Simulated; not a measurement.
**Collinear magnetic orders of MnS (Rambergite) in P6_3mc, not its usual structure**

Does MnS (Rambergite) in P6_3mc, not its usual structure prefer parallel or opposed moments?

Program: an electronic-structure code. Level of theory: PBEsol; plane-wave spin-polarised DFT, collinear, default PAW files, self-consistent single point. Results are calculated unless marked as measured.

The database entry behind the starting cell differs from later determinations by our own check (about 0.3 % short against later determinations), so it need not match the best structure at ambient conditions.

In doubt: warnings of the run leave room for a lower electronic state (steps 2, 5), so energies may not be the lowest and differences between runs may mislead.

### Step 1. The structure

Symmetry: P6_3mc, No. 186, hexagonal system. The conventional cell has a = 3.976 Å, b = 3.976 Å, c = 6.432 Å, α = 90.00°, β = 90.00°, γ = 120.00°. Nearest to Mn lie 4 S at 2.41 to 2.48 Å. S has 4 Mn at 2.41 to 2.48 Å nearest. Farther neighbours and most contacts between anions are not listed.

### Step 2. Order 1, typed as ferro ++

The first start has every moment pointing the same way.

input.yaml

```yaml
crystal:
  lattice:
    - [3.976, 0.0, 0.0]
    - [-1.988, 3.4433170054, 0.0]
    - [0.0, 0.0, 6.432]
  atoms:
    - { symbol: Mn, position: [0.3333333333, 0.6666666667, 0.0], spin: 4.5 }
    - { symbol: Mn, position: [0.6666666667, 0.3333333333, 0.5], spin: 4.5 }
    - { symbol: S, position: [0.3333333333, 0.6666666667, 0.385] }
    - { symbol: S, position: [0.6666666667, 0.3333333333, 0.885] }
magnetization:
  spin_polarized: true
kpoints:
  mp_grid: { grid: [8, 8, 4] }
hamiltonian:
  xc: pbesol
scf:
  occupations: { method: fermi_dirac, width: 0.1 }
checkpoint:
  write: ground.run
  compress: false
  write_wavefunctions: false
  write_every: 100000
```

Run with:

```sh
$ dft run input.yaml --threads 2 --pin off --max-ram 5120MiB --backend cpu --events-out ev --progress --plain --runs-dir out
```

Numbers of over 12 decimals in the logs are rounded to 6 here.

Log:

```text
Engine: dft, aarch64-unknown-linux-gnu
Pseudopotentials: kind: paw
Pseudopotential: Mn, paw, valence charge 15, recommended cutoff 420 eV (normal), Mn.paw
Pseudopotential: S, paw, valence charge 6, recommended cutoff 420 eV (normal), S.paw
Functional definition: PBEsol
  exchange = pbesol_x
  correlation = pbesol_c
Crystal: 4 atoms, lattice volume = 88.058 Å³
Basis set: ecut = 420 eV, 1761 PW (Γ)
Bands: 31, of which v1, the nominal top of the filled ones, is band 21 counted from 1 (20 counted from 0)
Symmetry: 12 space group operations
Space group: P63mc (ITA 186), of the structure as read, at distance tolerance 4.4e-5 Å
Magnetic group: BNS 186.203 (UNI 1433), of the structure as read, at distance tolerance 4.4e-5 Å
k-points: 30 of 256 (time reversal used)
Non-local potential: Mn, projectors of the file, l = 0: 3, l = 1: 2, l = 2: 3, l = 3: 1
Non-local potential: S, projectors of the file, l = 0: 2, l = 1: 2, l = 2: 2
PAW form: soft (Blöchl's): semilocal exchange-correlation on the pseudo side does not see the compensation charge
PAW frozen core: Mn, regenerated for the run's functional, and the local potential with it (the file was generated under x = pbe(κ = 0.804, μ = 0.219515), c = pbe(β = 0.066725))
PAW frozen core: S, regenerated for the run's functional, and the local potential with it (the file was generated under x = pbe(κ = 0.804, μ = 0.219515), c = pbe(β = 0.066725))
PAW one-centre angular grid: Mn, 590 points (default); XC on 64 Gauss nodes
PAW one-centre angular grid: S, 110 points (default); XC on 64 Gauss nodes
Initial density: superposition of atomic densities (chi_scale 0.1, normalization cell, long waves kept (reshape's long-wave potential 0.00 eV rms))
Starting moments: Σ|m| = 9 μB on 2 of 4 sites
Initial wavefunctions: pseudopotential atomic-orbital guess
Functional: x = pbesol(κ = 0.804, μ = 0.123457), c = pbesol(β = 0.046)
SCF iter   1: F=—  HF=-9508.482867 eV  |F-HF|=—  |Δ(HF+E_count)|=         —  Δρ=5.42e-2 (↑5.42e-2 ↓2.09e-2)  dr2=4.06e0  dr2_m=3.50e-1  M=9.733 μB ∫|m|=9.733 μB  β_m=0.30  ethr=3.10e-3  ⟨swp⟩=5.7  Hψ=7263  notcnv=0
Mixer restart at iter 1: flushing history
preconditioner: auto → Kerker (q_TF=auto, 2.412 Å⁻¹)  [metal: Δε(μ)=0.113 eV  Ē_g=8.077 eV  σ=0.100 eV  W_gap=0.27  n_scr=22 (ndim 8)  ℏωp=20.2 eV  f_vac=0.005  D(μ)=1.61/eV (n_scr^D=2)]
spin=Collinear: Kerker preconditioning applied to the charge; magnetization (m = ρ↑ − ρ↓) channel mixes plain (no charge-response kernel on spin).
SCF iter   2: F=—  HF=-9508.514873 eV  |F-HF|=—  |Δ(HF+E_count)|=   3.20e-2  Δρ=2.55e-2 (↑2.55e-2 ↓1.35e-2)  dr2=1.27e0  dr2_m=8.67e-2  M=9.771 μB ∫|m|=9.771 μB  β_m=0.43  ethr=3.10e-3  ⟨swp⟩=2.8  Hψ=3795  notcnv=0  defer=59
SCF iter   3: F=—  HF=-9508.667917 eV  |F-HF|=—  |Δ(HF+E_count)|=   1.53e-1  Δρ=7.41e-3 (↑6.53e-3 ↓7.41e-3)  dr2=2.47e-1  dr2_m=3.29e-3  M=9.785 μB ∫|m|=9.785 μB  β_m=0.67  ethr=3.03e-3  ⟨swp⟩=2.0  Hψ=2608  notcnv=0  defer=59
SCF iter   4: F=—  HF=-9508.634387 eV  |F-HF|=—  |Δ(HF+E_count)|=         —  Δρ=4.58e-3 (↑4.58e-3 ↓2.61e-3)  dr2=3.77e-2  dr2_m=1.46e-3  M=9.818 μB ∫|m|=9.818 μB  β_m=0.67  ethr=5.88e-4  ⟨swp⟩=2.1  Hψ=3204  notcnv=0  defer=57
Mixer restart at iter 4: flushing history
SCF iter   5: F=—  HF=-9508.641943 eV  |F-HF|=—  |Δ(HF+E_count)|=   7.56e-3  Δρ=1.35e-3 (↑1.35e-3 ↓1.29e-3)  dr2=1.06e-2  dr2_m=2.75e-4  M=9.825 μB ∫|m|=9.825 μB  β_m=0.73  ethr=8.97e-5  ⟨swp⟩=2.6  Hψ=3289  notcnv=0  defer=57
SCF iter   6: F=—  HF=-9508.643818 eV  |F-HF|=—  |Δ(HF+E_count)|=   1.87e-3  Δρ=1.23e-3 (↑1.23e-3 ↓9.04e-4)  dr2=4.74e-3  dr2_m=8.38e-5  M=9.820 μB ∫|m|=9.820 μB  β_m=0.87  ethr=2.53e-5  ⟨swp⟩=2.5  Hψ=2830  notcnv=0  defer=57
SCF iter   7: F=—  HF=-9508.646264 eV  |F-HF|=—  |Δ(HF+E_count)|=   2.45e-3  Δρ=3.93e-4 (↑3.93e-4 ↓3.82e-4)  dr2=6.47e-4  dr2_m=1.66e-6  M=9.819 μB ∫|m|=9.819 μB  β_m=0.93  ethr=1.13e-5  ⟨swp⟩=2.0  Hψ=2831  notcnv=0  defer=57
SCF iter   8: F=—  HF=-9508.646576 eV  |F-HF|=—  |Δ(HF+E_count)|=   3.12e-4  Δρ=2.64e-4 (↑2.64e-4 ↓1.07e-4)  dr2=7.06e-5  dr2_m=6.01e-6  M=9.818 μB ∫|m|=9.818 μB  β_m=0.97  ethr=1.54e-6  ⟨swp⟩=2.1  Hψ=2703  notcnv=0  defer=57
SCF iter   9: F=—  HF=-9508.646614 eV  |F-HF|=—  |Δ(HF+E_count)|=   3.77e-5  Δρ=5.94e-5 (↑4.38e-5 ↓5.94e-5)  dr2=9.77e-6  dr2_m=1.34e-7  M=9.819 μB ∫|m|=9.819 μB  β_m=0.98  ethr=1.68e-7  ⟨swp⟩=2.5  Hψ=2975  notcnv=0  defer=57
SCF iter  10: F=—  HF=-9508.646621 eV  |F-HF|=—  |Δ(HF+E_count)|=   7.39e-6  Δρ=9.34e-6 (↑8.09e-6 ↓9.34e-6)  dr2=4.52e-7  dr2_m=2.49e-9  M=9.819 μB ∫|m|=9.819 μB  β_m=0.99  ethr=2.33e-8  ⟨swp⟩=2.0  Hψ=2570  notcnv=0  defer=57
SCF iter  11: F=-9508.646621 eV  HF=-9508.646621 eV  |F-HF|=1.28e-8  |Δ(HF+E_count)|=   3.36e-7  Δρ=7.43e-6 (↑7.18e-6 ↓7.43e-6)  dr2=7.65e-8  dr2_m=3.23e-8  M=9.819 μB ∫|m|=9.819 μB  ethr=2.38e-10  ⟨swp⟩=1.2  Hψ=4643  notcnv=0
SCF 1 converged in 11 iterations: F = -9508.646621 eV  dr2 = 7.65e-8
  greatest PAW one-centre occupation: 1.003 electrons in one spin orbital (limit 2), on the Mn atom at site 1 (counted from 0), in its partial waves of l = 1
WARN: an SCF from antiferromagnetic starting moments (-4.50, 4.50, 0.00, 0.00 Bohr magnetons, atom by atom) was not made, by what the run has read of turns of its moments that order reads lower: the deck asks for what bars it, or types moments that do (magnetization.spin_polarized, in the input reference, names some of the keys), or the run goes by scf.lower_state_search: light, the default, which as a rule tries one only behind a close that has lost an order of both signs, or on which an open d or half-filled 4f shell of a PAW file has lost a moment that was set nearer to Hund's than to what is left; [rest of the remark cut]
SCF converged after 11 iterations
Magnetization: 9.8192 μB (25.9096 up, 16.0904 down)
Absolute magnetization: 9.8192 μB (∫|ρ↑−ρ↓|, with the PAW one-centre terms)
Spin contamination: 0.0344 ħ² per cell (⟨S²⟩ above its minimum at these occupations)
Per-site moments (μB) at R_I (Å): [(4.127625, 0.994857), (4.127625, 0.994857), (0.120541, 0.994857), (0.120541, 0.994857)]
Free energy (F): -9508.646621 eV
Harris-Foulkes:  -9508.646621 eV  (|F-HF|=1.28e-8)
Internal energy: -9508.604857 eV  (E = F + TS)
E sigma→0 (E₀):  -9508.625739 eV
Entropy (-TS):   -0.041764 eV (-10.441 meV/atom)
Fermi energy:    7.322694 eV
--- Per-component energies (eV) ---
  E_band       = -716.227181
  E_kinetic    = 810.105036
  E_local      = -5607.511810  (includes V_loc(G=0)·N_el)
  E_nonlocal   = 562.684437
  E_hartree    = 2298.390468
  E_xc         = -411.394826
  E_vxc        = -456.162372  (∫ρ·V_xc dr)
  E_paw        = -3720.813159  (= ΣΔE_a)
  E_vpaw       = -622.123155  (= ΣTr[D̂ρ^β])
  E_aug_tail   = -0.000016  (compensation charges beyond the density's cutoff)
  E_ewald      = -3440.528187
  E_core_change = 0.463199  (= ΣΔE_core)
  E_smearing   = -0.041764  (= −TS)
  E_closure    = 0.000000  (closes the sum)
  Σ components = -9508.646621   (vs F -9508.646621, Δ=0.00e0)
```

Wall time 10 s (2 threads of Arm Neoverse V1, shared host); peak memory 0.39 GiB.

The column dr2 measures how far the density is from self-consistency, as an energy; F and HF (Harris–Foulkes) agree once it is small.

Site moment by atom:

```csv
atom,site moment (μB)
Mn1,4.13
Mn2,4.13
S3,0.12
S4,0.12
```

The run ends ferromagnetic, with moments up to 4.13 μB.

### Step 3. Start 2: antiferro +−

Opposed moments come next; the k mesh has the same density, so that energies compare.

input.yaml: that of step 2 with these lines changed.

```diff
@@ -7,3 +7,3 @@
     - { symbol: Mn, position: [0.3333333333, 0.6666666667, 0.0], spin: 4.5 }
-    - { symbol: Mn, position: [0.6666666667, 0.3333333333, 0.5], spin: 4.5 }
+    - { symbol: Mn, position: [0.6666666667, 0.3333333333, 0.5], spin: -4.5 }
     - { symbol: S, position: [0.3333333333, 0.6666666667, 0.385] }
```

Log:

```text
[...]
Crystal: 4 atoms, lattice volume = 88.058 Å³
Basis set: ecut = 420 eV, 1761 PW (Γ)
Bands: 31, of which v1, the nominal top of the filled ones, is band 21 counted from 1 (20 counted from 0)
Symmetry: 6 space group operations
[...]
k-points: 35 of 256 (time reversal used)
[...]
Starting moments: Σ|m| = 9 μB on 2 of 4 sites
Starting magnetic order: altermagnet, g-wave, bulk spin-momentum locking; spin-degenerate planes through Γ normal to [0 0 1], [1 -1 0], [1 2 0], [2 1 0] of the run's lattice
[...]
SCF iter   1: F=—  HF=-9508.692896 eV  |F-HF|=—  |Δ(HF+E_count)|=         —  Δρ=3.99e-2 (↑3.99e-2 ↓3.99e-2)  dr2=4.29e0  dr2_m=2.28e-1  M=0.000 μB ∫|m|=9.196 μB  β_m=0.30  ethr=3.10e-3  ⟨swp⟩=4.7  Hψ=8188  notcnv=0  defer=2
[...]
spin=Collinear: Resta preconditioning applied to the charge; magnetization (m = ρ↑ − ρ↓) channel mixes plain (no charge-response kernel on spin).
SCF iter   2: F=—  HF=-9508.777541 eV  |F-HF|=—  |Δ(HF+E_count)|=   8.46e-2  Δρ=1.75e-2 (↑1.75e-2 ↓1.75e-2)  dr2=1.07e0  dr2_m=4.10e-2  M=-0.000 μB ∫|m|=9.225 μB  β_m=0.40  ethr=3.10e-3  ⟨swp⟩=2.8  Hψ=4346  notcnv=0  defer=64
[...]
SCF iter  11: F=-9508.979765 eV  HF=-9508.979765 eV  |F-HF|=1.35e-8  |Δ(HF+E_count)|=   2.56e-8  Δρ=2.18e-6 (↑2.18e-6 ↓2.09e-6)  dr2=1.41e-8  dr2_m=1.70e-10  M=-0.000 μB ∫|m|=9.223 μB  ethr=2.22e-10  ⟨swp⟩=1.0  Hψ=5876  notcnv=0
SCF 1 converged in 11 iterations: F = -9508.979765 eV  dr2 = 1.41e-8
[...]
SCF converged after 11 iterations
Magnetization: -0.0000 μB (21.0000 up, 21.0000 down)
Absolute magnetization: 9.2234 μB (∫|ρ↑−ρ↓|, with the PAW one-centre terms)
[...]
Per-site moments (μB) at R_I (Å): [(4.025032, 0.994857), (-4.025032, 0.994857), (-0.053276, 0.994857), (0.053277, 0.994857)]
Free energy (F): -9508.979765 eV
[...]
Internal energy: -9508.973106 eV  (E = F + TS)
E sigma→0 (E₀):  -9508.976436 eV
Entropy (-TS):   -0.006659 eV (-1.665 meV/atom)
Fermi energy:    7.263346 eV
[...]
```

Run time: 11 s. Hardware: 2 threads; peak memory 0.42 GiB; 21 s of CPU time.

Site moment by atom:

```csv
atom,site moment (μB)
Mn1,4.03
Mn2,-4.03
S3,-0.05
S4,0.05
```

The run ends antiferromagnetic, with moments up to 4.03 μB, 83.3 meV an atom below the first run in free energy.

### Step 4. Run 3 (antiferro q=(0,1/2,1/2) +−+−)

Wavevectors q are in fractions of the reciprocal vectors of the first cell as typed.

The cell is doubled to 8 atoms to hold this order.

input.yaml, the sections that differ from step 3:

```yaml
crystal:
  lattice:
    - [3.976, 0.0, 0.0]
    - [-3.976, 6.8866340108, 0.0]
    - [-1.988, 3.4433170054, 6.432]
  atoms:
    - { symbol: Mn, position: [0.3333333333, 0.3333333334, 0.0], spin: 4.5 }
    - { symbol: Mn, position: [0.3333333333, 0.8333333333, 0.0], spin: -4.5 }
    - { symbol: Mn, position: [0.6666666667, 0.9166666666, 0.5], spin: 4.5 }
    - { symbol: Mn, position: [0.6666666667, 0.4166666666, 0.5], spin: -4.5 }
    - { symbol: S, position: [0.3333333333, 0.1408333333, 0.385] }
    - { symbol: S, position: [0.3333333333, 0.6408333333, 0.385] }
    - { symbol: S, position: [0.6666666667, 0.7241666666, 0.885] }
    - { symbol: S, position: [0.6666666667, 0.2241666666, 0.885] }
kpoints:
  mp_grid: { grid: [8, 8, 8] }
# magnetization, hamiltonian, scf, checkpoint: as in step 3
```

Log:

```text
[...]
Crystal: 8 atoms, lattice volume = 176.116 Å³
Basis set: ecut = 420 eV, 3489 PW (Γ)
Bands: 62, of which v1, the nominal top of the filled ones, is band 42 counted from 1 (41 counted from 0)
Symmetry: 2 space group operations
[...]
k-points: 150 of 512 (time reversal used)
[...]
Starting moments: Σ|m| = 18 μB on 4 of 8 sites
[...]
Per-site moments (μB) at R_I (Å): [(3.979962, 0.994857), (-3.979964, 0.994857), (3.974997, 0.994857), (-3.974996, 0.994857), (0.048616, 0.994857), (-0.048616, 0.994857), (-0.0029392, 0.994857), (0.00294336, 0.994857)]
Free energy (F): -19018.248181 eV
[...]
Internal energy: -19018.245614 eV  (E = F + TS)
E sigma→0 (E₀):  -19018.246898 eV
Entropy (-TS):   -0.002567 eV (-0.321 meV/atom)
Fermi energy:    7.181180 eV
[...]
[key lines of the parts left out:]
SCF converged after 11 iterations
Magnetization: -0.0000 μB (42.0000 up, 42.0000 down)
```

The job ended after 3.4 min (2 threads; peak memory 2.2 GiB).

Site moment by atom:

```csv
atom,site moment (μB)
Mn1,3.98
Mn2,-3.98
Mn3,3.98
Mn4,-3.98
S5,0.05
S6,-0.05
S7,0.00
S8,0.00
```

The run ends antiferromagnetic, with moments up to 3.98 μB, 119 meV an atom below the first run in free energy.

### Step 5. Run 4 (antiferro q=(0,1/2,0) +−+−)

The density is converged from the given moments; the state reached depends on that start.

This order needs a doubled cell of 8 atoms.

This run holds the same structure in another cell (c 7.562 → 6.432 Å, α 58.3 → 90.0°, β 105.2 → 90.0°).

input.yaml, the sections that differ from step 4:

```yaml
crystal:
  lattice:
    - [3.976, 0.0, 0.0]
    - [-3.976, 6.8866340108, 0.0]
    - [0.0, 0.0, 6.432]
  atoms:
    - { symbol: Mn, position: [0.3333333333, 0.3333333334, 0.0], spin: 4.5 }
    - { symbol: Mn, position: [0.3333333333, 0.8333333333, 0.0], spin: -4.5 }
    - { symbol: Mn, position: [0.6666666667, 0.1666666666, 0.5], spin: 4.5 }
    - { symbol: Mn, position: [0.6666666667, 0.6666666666, 0.5], spin: -4.5 }
    - { symbol: S, position: [0.3333333333, 0.3333333334, 0.385] }
    - { symbol: S, position: [0.3333333333, 0.8333333333, 0.385] }
    - { symbol: S, position: [0.6666666667, 0.1666666666, 0.885] }
    - { symbol: S, position: [0.6666666667, 0.6666666666, 0.885] }
kpoints:
  mp_grid: { grid: [8, 4, 4] }
# magnetization, hamiltonian, scf, checkpoint: as in step 4
```

Log:

```text
[...]
Crystal: 8 atoms, lattice volume = 176.116 Å³
Basis set: ecut = 420 eV, 3479 PW (Γ)
Bands: 62, of which v1, the nominal top of the filled ones, is band 42 counted from 1 (41 counted from 0)
Symmetry: 4 space group operations
[...]
k-points: 39 of 128 (time reversal used)
[...]
Starting moments: Σ|m| = 18 μB on 4 of 8 sites
[...]
Per-site moments (μB) at R_I (Å): [(3.999358, 0.994857), (-3.999358, 0.994857), (3.999358, 0.994857), (-3.999358, 0.994857), (0.053418, 0.994857), (-0.053418, 0.994857), (0.053418, 0.994857), (-0.053418, 0.994857)]
Free energy (F): -19018.130328 eV
[...]
Internal energy: -19018.123872 eV  (E = F + TS)
E sigma→0 (E₀):  -19018.127100 eV
Entropy (-TS):   -0.006456 eV (-0.807 meV/atom)
Fermi energy:    7.202411 eV
[...]
[key lines of the parts left out:]
SCF converged after 11 iterations
Magnetization: 0.0000 μB (42.0000 up, 42.0000 down)
```

Run time: 51 s. Hardware: 2 threads; peak memory 0.85 GiB; 1.7 min of CPU time.

The run ends antiferromagnetic, with moments up to 4.00 μB, 105 meV an atom below the first run in free energy.

(Continued in part 2 of 2.)

[Logs and program files are shortened in this print: banners, set-up blocks, solver, clock and traceback lines can be left out without a mark of their own.]

[Logs are printed without paths, hosts, clocks, repeated set-up lines and the standing remarks that a program may print on its own settings, such as how far it seeks lower states.]

[Hosts, paths, dates, database ids (printed as entryN), source tags and the programs' standing remarks are cut or masked in the printed files.]

[Where a cell is said to come from a database of computed structures, the database is the Materials Project.]
